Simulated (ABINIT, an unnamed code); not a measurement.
# Au (Gold): phonons and their coupling to the electrons, part 3 of 6

How strong is the electron-phonon coupling in Au (Gold)?

ABINIT 10.8.3; DFT PBE, scalar-relativistic, plane waves, PseudoDojo norm-conserving pseudopotentials.

So far. Step 3 (Relaxing the cell and atoms): The volume changes by +6.3 % in this run and stands +6.3 % from the first cell. Step 4 (Ground state): The cell stands at -1.6 GPa: the relaxation ran with a smoothed and higher cutoff, and the difference is a stress of the finite basis. The relaxed cell has a = 4.154 Å (conventional setting).

The database entry behind the starting cell differs from later determinations by our own check (0.1 to 0.3 % short, probably kX units), so it need not match the best structure at ambient conditions.

**7. Dispersion**

anaddb transforms the dynamical matrices to force constants and back along the path; points of the mesh come back as solved, but for the sum rule and, in polar crystals, the LO-TO term at Γ; the rest is interpolation.

File anaddb.abi:

```
ddb_filepath "all_DDB"
output_file "anaddb.abo"
outdata_prefix "anaddb"
ifcflag 1
ngqpt 4 4 4
nqshft 1
q1shft 0.0 0.0 0.0
asr 1
chneut 0
dipdip 0
dipquad 0
quadquad 0
enunit 0
eivec 0
nph1l 62
qph1l 
    0.0 0.0 0.0 1.0
    0.05 0.0 0.05 1.0
    0.1 0.0 0.1 1.0
    0.15 0.0 0.15 1.0
    0.2 0.0 0.2 1.0
    0.25 0.0 0.25 1.0
    0.3 0.0 0.3 1.0
    0.35 0.0 0.35 1.0
    0.4 0.0 0.4 1.0
    0.45 0.0 0.45 1.0
    0.5 0.0 0.5 1.0
    0.5125 0.025 0.5125 1.0
    0.525 0.05 0.525 1.0
    0.5375 0.075 0.5375 1.0
    0.55 0.1 0.55 1.0
    0.5625 0.125 0.5625 1.0
    0.575 0.15 0.575 1.0
    0.5875 0.175 0.5875 1.0
    0.6 0.2 0.6 1.0
    0.6125 0.225 0.6125 1.0
    0.625 0.25 0.625 1.0
    0.375 0.375 0.75 1.0
    0.3375 0.3375 0.675 1.0
    0.3 0.3 0.6 1.0
    0.2625 0.2625 0.525 1.0
    0.225 0.225 0.45 1.0
    0.1875 0.1875 0.375 1.0
    0.15 0.15 0.3 1.0
    0.1125 0.1125 0.225 1.0
    0.075 0.075 0.15 1.0
    0.0375 0.0375 0.075 1.0
    0.0 0.0 0.0 1.0
    0.05 0.05 0.05 1.0
    0.1 0.1 0.1 1.0
    0.15 0.15 0.15 1.0
    0.2 0.2 0.2 1.0
    0.25 0.25 0.25 1.0
    0.3 0.3 0.3 1.0
    0.35 0.35 0.35 1.0
    0.4 0.4 0.4 1.0
    0.45 0.45 0.45 1.0
    0.5 0.5 0.5 1.0
    0.5 0.475 0.525 1.0
    0.5 0.45 0.55 1.0
    0.5 0.425 0.575 1.0
    0.5 0.4 0.6 1.0
    0.5 0.375 0.625 1.0
    0.5 0.35 0.65 1.0
    0.5 0.325 0.675 1.0
    0.5 0.3 0.7 1.0
    0.5 0.275 0.725 1.0
    0.5 0.25 0.75 1.0
    0.5 0.225 0.725 1.0
    0.5 0.2 0.7 1.0
    0.5 0.175 0.675 1.0
    0.5 0.15 0.65 1.0
    0.5 0.125 0.625 1.0
    0.5 0.1 0.6 1.0
    0.5 0.075 0.575 1.0
    0.5 0.05 0.55 1.0
    0.5 0.025 0.525 1.0
    0.5 0.0 0.5 1.0
```

File mrgddb.in:

```
all_DDB
merged
8
dfpt_gammao_DDB
dfpt_qo_DS1_DDB
dfpt_qo_DS2_DDB
dfpt_qo_DS3_DDB
dfpt_qo_DS4_DDB
dfpt_qo_DS5_DDB
dfpt_qo_DS6_DDB
dfpt_qo_DS7_DDB
```

On the command line:

```
$ mrgddb < mrgddb.in > mrgddb.log
$ OMP_NUM_THREADS=1 anaddb anaddb.abi > anaddb.log
```

Numbers of over 12 decimals in the logs are rounded to 6 here.

anaddb.abo, the main output file:

```text
[banners, grids, parts of the stress and lines that vanish by symmetry left out]
-outvars_anaddb: echo values of input variables ----------------------

 Flags :
[...]
Phonon wavevector (reduced coordinates) :  0.00000  0.00000  0.00000
 Phonon energies in Hartree :
[...]
Phonon frequencies in cm-1    :
-  0.000000E+00  0.000000E+00  0.000000E+00
[...]
Phonon wavevector (reduced coordinates) :  0.05000  0.00000  0.05000
 Phonon energies in Hartree :
[...]
Phonon frequencies in cm-1    :
-  9.090261E+00  9.090261E+00  2.256602E+01
[...]
Phonon wavevector (reduced coordinates) :  0.10000  0.00000  0.10000
 Phonon energies in Hartree :
[...]
Phonon frequencies in cm-1    :
-  1.867496E+01  1.867496E+01  4.449466E+01
[...]
Phonon wavevector (reduced coordinates) :  0.15000  0.00000  0.15000
 Phonon energies in Hartree :
[...]
Phonon frequencies in cm-1    :
-  2.884184E+01  2.884184E+01  6.509201E+01
[...]
Phonon wavevector (reduced coordinates) :  0.20000  0.00000  0.20000
 Phonon energies in Hartree :
[...]
Phonon frequencies in cm-1    :
-  3.922363E+01  3.922363E+01  8.364319E+01
  Phonon wavevector (reduced coordinates) :  0.25000  0.00000  0.25000
 Phonon energies in Hartree :
[...]
Phonon frequencies in cm-1    :
-  4.923603E+01  4.923603E+01  9.954134E+01
  Phonon wavevector (reduced coordinates) :  0.30000  0.00000  0.30000
 Phonon energies in Hartree :
[...]
Phonon frequencies in cm-1    :
-  5.831845E+01  5.831845E+01  1.124207E+02
  Phonon wavevector (reduced coordinates) :  0.35000  0.00000  0.35000
 Phonon energies in Hartree :
[...]
Phonon frequencies in cm-1    :
-  6.601502E+01  6.601502E+01  1.221959E+02
  Phonon wavevector (reduced coordinates) :  0.40000  0.00000  0.40000
 Phonon energies in Hartree :
[...]
Phonon frequencies in cm-1    :
-  7.192867E+01  7.192867E+01  1.289827E+02
  Phonon wavevector (reduced coordinates) :  0.45000  0.00000  0.45000
 Phonon energies in Hartree :
[...]
Phonon frequencies in cm-1    :
-  7.568224E+01  7.568224E+01  1.329622E+02
  Phonon wavevector (reduced coordinates) :  0.50000  0.00000  0.50000
 Phonon energies in Hartree :
[...]
Phonon frequencies in cm-1    :
-  7.697313E+01  7.697313E+01  1.342724E+02
  Phonon wavevector (reduced coordinates) :  0.51250  0.02500  0.51250
 Phonon energies in Hartree :
[...]
Phonon frequencies in cm-1    :
-  7.687631E+01  7.718579E+01  1.340909E+02
  Phonon wavevector (reduced coordinates) :  0.52500  0.05000  0.52500
 Phonon energies in Hartree :
[...]
Phonon frequencies in cm-1    :
-  7.658744E+01  7.782279E+01  1.335479E+02
  Phonon wavevector (reduced coordinates) :  0.53750  0.07500  0.53750
 Phonon energies in Hartree :
[...]
Phonon frequencies in cm-1    :
-  7.611122E+01  7.888050E+01  1.326472E+02
[...]
Phonon wavevector (reduced coordinates) :  0.50000  0.17500  0.67500
 Phonon energies in Hartree :
[...]
Phonon frequencies in cm-1    :
-  7.455634E+01  9.195380E+01  1.183273E+02
  Phonon wavevector (reduced coordinates) :  0.50000  0.15000  0.65000
 Phonon energies in Hartree :
[...]
Phonon frequencies in cm-1    :
-  7.494532E+01  8.814382E+01  1.222214E+02
  Phonon wavevector (reduced coordinates) :  0.50000  0.12500  0.62500
 Phonon energies in Hartree :
[...]
Phonon frequencies in cm-1    :
-  7.539444E+01  8.480157E+01  1.256979E+02
  Phonon wavevector (reduced coordinates) :  0.50000  0.10000  0.60000
 Phonon energies in Hartree :
[...]
Phonon frequencies in cm-1    :
-  7.586210E+01  8.200539E+01  1.286727E+02
  Phonon wavevector (reduced coordinates) :  0.50000  0.07500  0.57500
 Phonon energies in Hartree :
[...]
Phonon frequencies in cm-1    :
-  7.629960E+01  7.980669E+01  1.310719E+02
  Phonon wavevector (reduced coordinates) :  0.50000  0.05000  0.55000
 Phonon energies in Hartree :
[...]
Phonon frequencies in cm-1    :
-  7.665717E+01  7.823148E+01  1.328334E+02
  Phonon wavevector (reduced coordinates) :  0.50000  0.02500  0.52500
 Phonon energies in Hartree :
[...]
Phonon frequencies in cm-1    :
-  7.689152E+01  7.728735E+01  1.339101E+02
  Phonon wavevector (reduced coordinates) :  0.50000  0.00000  0.50000
 Phonon energies in Hartree :
[...]
Phonon frequencies in cm-1    :
-  7.697313E+01  7.697313E+01  1.342724E+02
-
```

Numbers from this step:

```yaml
lowest_frequency_on_the_path: 0 cm⁻¹
```

Anaddb. Phonon branches along the path, in cm⁻¹:

```tsv
point	branch 1	branch 2	branch 3
Γ	0	0	0
halfway	49	49	100
X	77	77	134
halfway	75	82	130
U	68	96	117
jump to K	68	96	117
halfway	38	55	105
Γ	0	0	0
halfway	34	34	95
L	54	54	138
halfway	60	80	125
W	74	105	105
halfway	75	85	126
X	77	77	134
```

The phonon branches as a text plot (rows in cm⁻¹):

```
    135 |           ***                         *****          **
    130 |         **   *                       *     *        *
    124 |        *      *                     *       *      *
    118 |                **  **                        *    *
    112 |       *           *  *             *          *  *
    107 |                  *    *                        **
    101 |      *                                           *
     95 |                ** *               *           *
     89 |               *        *                     *    **
     83 |    **        *     **                               *
     78 |           ***                    *          *      ****
     72 |         **   ***        **                 *   ****
     66 |   *    *        **   *                    *   *
     60 |       *           *             *        * ***
     55 |                    ** *               *****
     49 |      *                    *          *
     43 |  *                   * *       *    *
     37 |    **                 *            *
     32 |   *                    ***        *
     26 |                            *     *
     20 | **                      ***   * *
     14 |                           *    *
      9 | *                          *  *
      3 |*                            **
         Γ           X  U|K            Γ         L        W     X
```

All branches are real along the path.

**8. Sums over the zone**

Sums over the zone need many more wavevectors than were solved, so the interpolation is sampled on a dense mesh.

File anaddb.abi:

```
ddb_filepath "all_DDB"
output_file "anaddb.abo"
outdata_prefix "anaddb"
ifcflag 1
ngqpt 4 4 4
nqshft 1
q1shft 0.0 0.0 0.0
asr 1
chneut 0
dipdip 0
dipquad 0
quadquad 0
prtdos 2
ng2qpt 19 19 19
dosdeltae 4.5563e-06
ntemper 11
temperinc 100.0
tempermin 0.0
```

On the command line:

```
$ OMP_NUM_THREADS=1 anaddb anaddb.abi > anaddb.log
```

anaddb.abo, the main output file:

```text
[banners, grids, parts of the stress and lines that vanish by symmetry left out]
-outvars_anaddb: echo values of input variables ----------------------

 Flags :
     ifcflag         1
 Miscellaneous information :
         asr         1
      chneut         0
 Interatomic Force Constants Inputs :
      dipdip         0
     dipquad         0
    quadquad         0
      ifcana         0
      ifcout         0
 Description of grid 1 :
        brav         1
       ngqpt         4         4         4
      nqshft         1
      q1shft
                     0.00000000E+00  0.00000000E+00  0.00000000E+00
 Phonon DOS information :
   dosdeltae  4.55630000E-06
    dossmear  4.55633525E-06
 Description of grid 2 (Fourier interp. or BZ sampling):
      ng2qpt        19        19        19
      ngrids         4
      q2shft         0.00000000E+00  0.00000000E+00  0.00000000E+00

================================================================================

 read the DDB information and perform some checks

  ==== Info on the Cryst% object ====
 Real(R)+Recip(G) space primitive vectors, cartesian coordinates (Bohr,Bohr^-1):
 R(1)=  0.0000000  3.9251492  3.9251492  G(1)= -0.1273837  0.1273837  0.1273837
 R(2)=  3.9251492  0.0000000  3.9251492  G(2)=  0.1273837 -0.1273837  0.1273837
 R(3)=  3.9251492  3.9251492  0.0000000  G(3)=  0.1273837  0.1273837 -0.1273837
 Unit cell volume ucvol=  1.2094795E+02 bohr^3
 Angles (23,13,12)=  6.00000000E+01  6.00000000E+01  6.00000000E+01 degrees
 Time-reversal symmetry is present
 Reduced atomic positions [iatom, xred, symbol]:
    1)    0.0000000  0.0000000  0.0000000  Au

 DDB file with 8 blocks has been read.

================================================================================

 Calculation of the interatomic forces

       Homogeneous q point set in the B.Z.
 Grid q points  :       64
  1)   0.00000000E+00  0.00000000E+00  0.00000000E+00
  2)   2.50000000E-01  0.00000000E+00  0.00000000E+00
  3)   5.00000000E-01  0.00000000E+00  0.00000000E+00
  4)  -2.50000000E-01  0.00000000E+00  0.00000000E+00
  5)   0.00000000E+00  2.50000000E-01  0.00000000E+00
  6)   2.50000000E-01  2.50000000E-01  0.00000000E+00
  7)   5.00000000E-01  2.50000000E-01  0.00000000E+00
  8)  -2.50000000E-01  2.50000000E-01  0.00000000E+00
  9)   0.00000000E+00  5.00000000E-01  0.00000000E+00
 10)   2.50000000E-01  5.00000000E-01  0.00000000E+00
 11)   5.00000000E-01  5.00000000E-01  0.00000000E+00
 12)  -2.50000000E-01  5.00000000E-01  0.00000000E+00
 13)   0.00000000E+00 -2.50000000E-01  0.00000000E+00
 14)   2.50000000E-01 -2.50000000E-01  0.00000000E+00
[...]
58)   2.50000000E-01  5.00000000E-01 -2.50000000E-01
 59)   5.00000000E-01  5.00000000E-01 -2.50000000E-01
 60)  -2.50000000E-01  5.00000000E-01 -2.50000000E-01
 61)   0.00000000E+00 -2.50000000E-01 -2.50000000E-01
 62)   2.50000000E-01 -2.50000000E-01 -2.50000000E-01
 63)   5.00000000E-01 -2.50000000E-01 -2.50000000E-01
 64)  -2.50000000E-01 -2.50000000E-01 -2.50000000E-01

 The interatomic forces have been obtained

================================================================================

 Calculation of phonon density of states

 Average speed of sound partial sums:     0.7405038326E-03 (at units)
-                                   =           1.6200 [km/s]

 Debye frequency from partial sums:     0.5836396666E-03 (Ha)
-                                 =     0.3840164530E+01 (THz)
-Debye temperature from partial sums:     0.1842988302E+03 (K)

 Average speed of sound:     0.6158291233E-03 (at units)
-                      =           1.3472 [km/s]

 Debye frequency from DOS:     0.4853753464E-03 (Ha)
-                        =     0.3193616362E+01 (THz)
-Debye temperature from DOS:     0.1532694121E+03 (K)

-
```

Numbers from this step:

```
share of modes beyond 3i cm⁻¹ on the dense interpolated mesh : 0
zero-point energy per atom                                   : 14.87 meV
heat capacity at 300 K                                       : 24.60 J/(mol atoms K)
vibrational entropy at 300 K                                 : 51.07 J/(mol atoms K)
```

Tetrahedra. Table of phonon density of states by wavenumber; read off at these points:

```tsv
wavenumber (cm⁻¹)	phonon density of states (1/cm⁻¹/cell)
0.0	0
10.0	0.00102
20.0	0.00399
30.0	0.00916
40.0	0.0164
50.0	0.0316
54.0	0.0545
60.0	0.0495
70.0	0.0446
80.0	0.0235
90.0	0.0196
100.0	0.0131
110.0	0.0152
120.0	0.0509
123.0	0.0548
130.0	0.0189
140.0	0
```

Harmonic thermodynamic functions per atom, summed over the density of states scaled to three modes an atom; melting is ignored. Thermodynamic functions:

```tsv
T (K)	F_vib (meV/atom)	S (J/mol-atom/K)	C_V (J/mol-atom/K)
0	14.87	0	0
50	12.76	11.39	16.3
100	3.1	24.99	22.12
200	-32.03	41.17	24.18
300	-80.17	51.07	24.6
400	-136.9	58.17	24.75
500	-200.2	63.7	24.82
600	-268.7	68.23	24.86
700	-341.4	72.07	24.88
800	-417.9	75.39	24.89
900	-497.6	78.32	24.91
1000	-580.1	80.95	24.91
```

At 300 K the heat capacity has reached 99 % of the Dulong-Petit value.

**9. Levels on a dense mesh**

The coupling is a sum over pairs of states at the Fermi level and needs a much denser mesh than the density does.

File nscf.abi:

```
# bands on a dense mesh
iscf -2
getden_filepath "gso_DEN"
tolwfr 1.0d-16
nbdbuf 2
prtwf 1

# basis, mesh and filling
ecut 32.0
ngkpt 32 32 32
nshiftk 1
shiftk 0.0 0.0 0.0
istwfk *1
occopt 7
tsmear 0.01
nband 16
nstep 100
diemac 1000000.0
prtebands 0
prtgsr 0

# cell and atoms
acell 5.550999284 5.550999284 5.550999284
rprim 
    0.0 0.7071067812 0.7071067812
    0.7071067812 0.0 0.7071067812
    0.7071067812 0.7071067812 0.0
ntypat 1
znucl 79
natom 1
typat 1
xred 
    0.0 0.0 0.0
pp_dirpath "./pseudo"
pseudos "Au.upf"
```

On the command line:

```
$ OMP_NUM_THREADS=1 mpirun -n 16 abinit nscf.abi > nscf.log
```

nscf.abo, the main output file:

```text
[banners, grids, parts of the stress and lines that vanish by symmetry left out]
- input  file    -> nscf.abi
- output file    -> nscf.abo
- root for input  files -> nscfi
[...]
Symmetries : space group Fm -3 m (#225); Bravais cF (face-center cubic)
[...]
mpw =        1059          nfft =       27000          nkpt =         897
[...]
== DATASET  1 ==================================================================
[...]
cutoff_energies: {ecut:  32.0, pawecutdg:  -1.0, }
[...]
-outvars: echo values of variables after computation
            acell      5.5509992840E+00  5.5509992840E+00  5.5509992840E+00 Bohr
================================================================================
```

(Continued in part 4 of 6.)

[Host names and launcher messages were left out of these logs when they were recorded.]

[Logs are printed without paths, hosts, clocks, repeated set-up lines and the standing remarks that a program may print on its own settings, such as how far it seeks lower states.]

[Hosts, paths, dates, database ids (printed as entryN), source tags and the programs' standing remarks are cut or masked in the printed files.]
